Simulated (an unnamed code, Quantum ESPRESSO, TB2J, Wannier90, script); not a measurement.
# TB2J couplings of VRu against the force theorem without a model, part 2 of 2

Aim: the exchange couplings of VRu from a Wannier model by TB2J, checked against a sum over the plane-wave states themselves.

Quantum ESPRESSO, Wannier90 and TB2J, beside the unnamed code; PBE, plane waves, collinear spins.

So far. Step 2 (The magnetic state): The largest moment ends at 0.53 μB, far under the largest typed one.

## (7) Couplings by TB2J, mesh 5×5×5

TB2J builds Green's functions from the two spin models and rotates the on-site exchange splitting of each magnetic atom.

On the command line:

```sh
> OMP_NUM_THREADS=1 wann2J.py --posfile POSCAR --efermi 21.1653 --kmesh 5 5 5 --elements Ru V --prefix_up w_up --prefix_down w_dn --emin -9.3 --nz 60 --rcut 8 --np 1 --output_path TB2J_results > tb2j.out
```

Numbers of over 12 decimals in the logs are rounded to 6 here.

Log:

```text
TB2J version 0.9.22
Copyright (C) 2018-2026  TB2J group.
This software is distributed with the 2-Clause BSD License, without any warranty. For more details, see the LICENSE file delivered with this software.
Reading atomic structure from file ./POSCAR.
Reading Wannier90 hamiltonian: spin up.
Reading Wannier90 hamiltonian: spin down.
Starting to calculate exchange.
Using CPU for calculation.
starting to prepare eigenvalues and eigenvectors for 125 k-points...
Finished preparing eigenvalues and eigenvectors.
starting to prepare eigenvalues and eigenvectors for 125 k-points...
Finished preparing eigenvalues and eigenvectors.
A gap is found at -8.577791, set emin to it.
Green's function Calculation started.
All calculation finished. The results are in TB2J_results directory.
```

exchange.out, its first lines:

```text
==========================================================================================
Information:
Exchange parameters generated by TB2J 0.9.22
 Input from collinear Wannier90 data.
 Tight binding data from ./.
 Prefix of wannier function files:w_up and w_dn.
Warning: Please check if the noise level of Wannier function Hamiltonian to make sure it is much smaller than the exchange values.

Wannier90 WS interpolation: global ndegen Wigner-Seitz weights (scheme 1).

==========================================================================================
Cell (Angstrom):
2.99000000  0.00000000  0.00000000
0.00000000  2.99000000  0.00000000
0.00000000  0.00000000  2.99000000

==========================================================================================
Atoms:
(Note: charge and magmoms only count the wannier functions.)
Atom number        x             y             z       w_charge  w_magmom
V1              1.49500000    1.49500000    1.49500000    4.8402    0.6076
Ru1             0.00000000    0.00000000    0.00000000    8.1376   -0.1301
Total                                                    12.9778    0.4775

==========================================================================================
Orbitals used in decomposition:
The name of the orbitals for the decomposition:
V1 : ['orb_1', 'orb_2', 'orb_3', 'orb_4', 'orb_5', 'orb_6', 'orb_7', 'orb_8', 'orb_9']
Ru1 : ['orb_1', 'orb_2', 'orb_3', 'orb_4', 'orb_5', 'orb_6', 'orb_7', 'orb_8', 'orb_9']

==========================================================================================
Exchange:
    i      j          R        J_iso(meV)          vector          distance(A)
----------------------------------------------------------------------------------------
   Ru1   V1    ( -1,  -1,  -1) -0.1698   (-1.495, -1.495, -1.495)  2.589
J_iso: -0.1698
Combined J tensor (meV) [J = Jiso*I + DMI_antisymmetric + Jani_symmetric]:
[[-0.17  0.    0.  ]
 [ 0.   -0.17  0.  ]
 [ 0.    0.   -0.17]]
----------------------------------------------------------------------------------------
   Ru1   V1    ( -1,  -1,   0) -0.1698   (-1.495, -1.495,  1.495)  2.589
J_iso: -0.1698
Combined J tensor (meV) [J = Jiso*I + DMI_antisymmetric + Jani_symmetric]:
[[-0.17  0.    0.  ]
 [ 0.   -0.17  0.  ]
 [ 0.    0.   -0.17]]
----------------------------------------------------------------------------------------
   Ru1   V1    ( -1,   0,  -1) -0.1698   (-1.495,  1.495, -1.495)  2.589
J_iso: -0.1698
Combined J tensor (meV) [J = Jiso*I + DMI_antisymmetric + Jani_symmetric]:
[[-0.17  0.    0.  ]
 [ 0.   -0.17  0.  ]
 [ 0.    0.   -0.17]]
----------------------------------------------------------------------------------------
   Ru1   V1    ( -1,   0,   0) -0.1698   (-1.495,  1.495,  1.495)  2.589
J_iso: -0.1698
Combined J tensor (meV) [J = Jiso*I + DMI_antisymmetric + Jani_symmetric]:
[[-0.17  0.    0.  ]
 [ 0.   -0.17  0.  ]
```

## (8) Couplings by TB2J, mesh 9×9×9

A finer mesh tests the convergence of the sums.

On the command line:

```sh
> OMP_NUM_THREADS=1 wann2J.py --posfile POSCAR --efermi 21.1653 --kmesh 9 9 9 --elements Ru V --prefix_up w_up --prefix_down w_dn --emin -9.3 --nz 60 --rcut 8 --np 1 --output_path TB2J_results > tb2j.out
```

Log:

```text
TB2J version 0.9.22
Copyright (C) 2018-2026  TB2J group.
This software is distributed with the 2-Clause BSD License, without any warranty. For more details, see the LICENSE file delivered with this software.
Reading atomic structure from file ./POSCAR.
Reading Wannier90 hamiltonian: spin up.
Reading Wannier90 hamiltonian: spin down.
Starting to calculate exchange.
Using CPU for calculation.
starting to prepare eigenvalues and eigenvectors for 729 k-points...
Finished preparing eigenvalues and eigenvectors.
starting to prepare eigenvalues and eigenvectors for 729 k-points...
Finished preparing eigenvalues and eigenvectors.
A gap is found at -8.577791, set emin to it.
Green's function Calculation started.
All calculation finished. The results are in TB2J_results directory.
```

## (9) The force theorem without a model

input.yaml

```yaml
crystal:
  lattice:
    - [2.99, 0.0, 0.0]
    - [0.0, 2.99, 0.0]
    - [0.0, 0.0, 2.99]
  atoms:
    - { symbol: V, position: [0.5, 0.5, 0.5], spin: 1.5 }
    - { symbol: Ru, position: [0.0, 0.0, 0.0], spin: 1.5 }
magnetization:
  spin_polarized: true
kpoints:
  mp_grid: { grid: [7, 7, 7] }
scf:
  occupations: { method: fermi_dirac, width: 0.1 }
  max_iter: 120
hamiltonian:
  xc: pbe
output:
  eigenstates:
    nscf_kmesh: { grid: [9, 9, 9] }
    top_band: c43
    exchange_couplings: { magnetic: [{ species: Ru }, { species: V }], moments: rigid }
```

On the command line:

```sh
> dft run input.yaml --threads 2 --pin off --max-ram 5120MiB --backend cpu --events-out ev --progress --plain --runs-dir out
```

Log:

```text
Engine: dft, aarch64-unknown-linux-gnu
Pseudopotentials: kind: paw
Pseudopotential: V, paw, valence charge 13, recommended cutoff 420 eV (normal), V.paw
Pseudopotential: Ru, paw, valence charge 16, recommended cutoff 420 eV (normal), Ru.paw
Functional definition: PBE
  parameter kappa = 0.804
  parameter beta = 0.066725
  exchange = pbe_x(kappa = kappa, mu = beta*pi^2/3)
[...]
k-point 2 ↑: bands = [... 11 lower, 18.7506, 18.7506, 19.4763, 20.3551, 21.4835, 21.4835, 22.1389, 22.4365, ... 1 higher]
  k-point 19 ↓: bands = [... 11 lower, 18.7186, 18.7186, 18.7461, 21.3839, 21.3839, 22.5381, 22.5381, 28.4011, ... 1 higher]
Error: eigenstates: the calculation of exchange couplings failed: output.eigenstates.exchange_couplings.magnetic names atoms without a moment: [0, 1], counted from 0. Name the atoms whose moments the couplings are to be between. The table of eigenstates is unaffected
[key lines of the parts left out:]
SCF converged after 12 iterations
Magnetization: 0.0000 μB (14.5000 up, 14.5000 down)
Free energy (F): -8791.613005 eV
Fermi energy:    20.983816 eV
```

The job ended after 3.2 s (2 threads; peak memory 0.31 GiB).

The run ended with an error.

The program's message: “Error: eigenstates: the calculation of exchange couplings failed: output.eigenstates.exchange_couplings.magnetic names atoms without a moment: [0, 1], counted from 0. Name the atoms whose moments the …”

## (10) Outcome

```json
{
 "check of the couplings": "not completed"
}
```

In words: The reference run failed, so the TB2J couplings stand unchecked.

[Logs and program files are shortened in this print: banners, set-up blocks, solver, clock and traceback lines can be left out without a mark of their own.]

[Logs are printed without paths, hosts, clocks, repeated set-up lines and the standing remarks that a program may print on its own settings, such as how far it seeks lower states.]

[Hosts, paths, dates, database ids (printed as entryN), source tags and the programs' standing remarks are cut or masked in the printed files.]

[Where a cell is said to come from a database of computed structures, the database is the Materials Project.]

[Lattice constants of own cells that a recipe calls measured were typed without a cited source.]

[This study's Quantum ESPRESSO runs used version 7.5.]
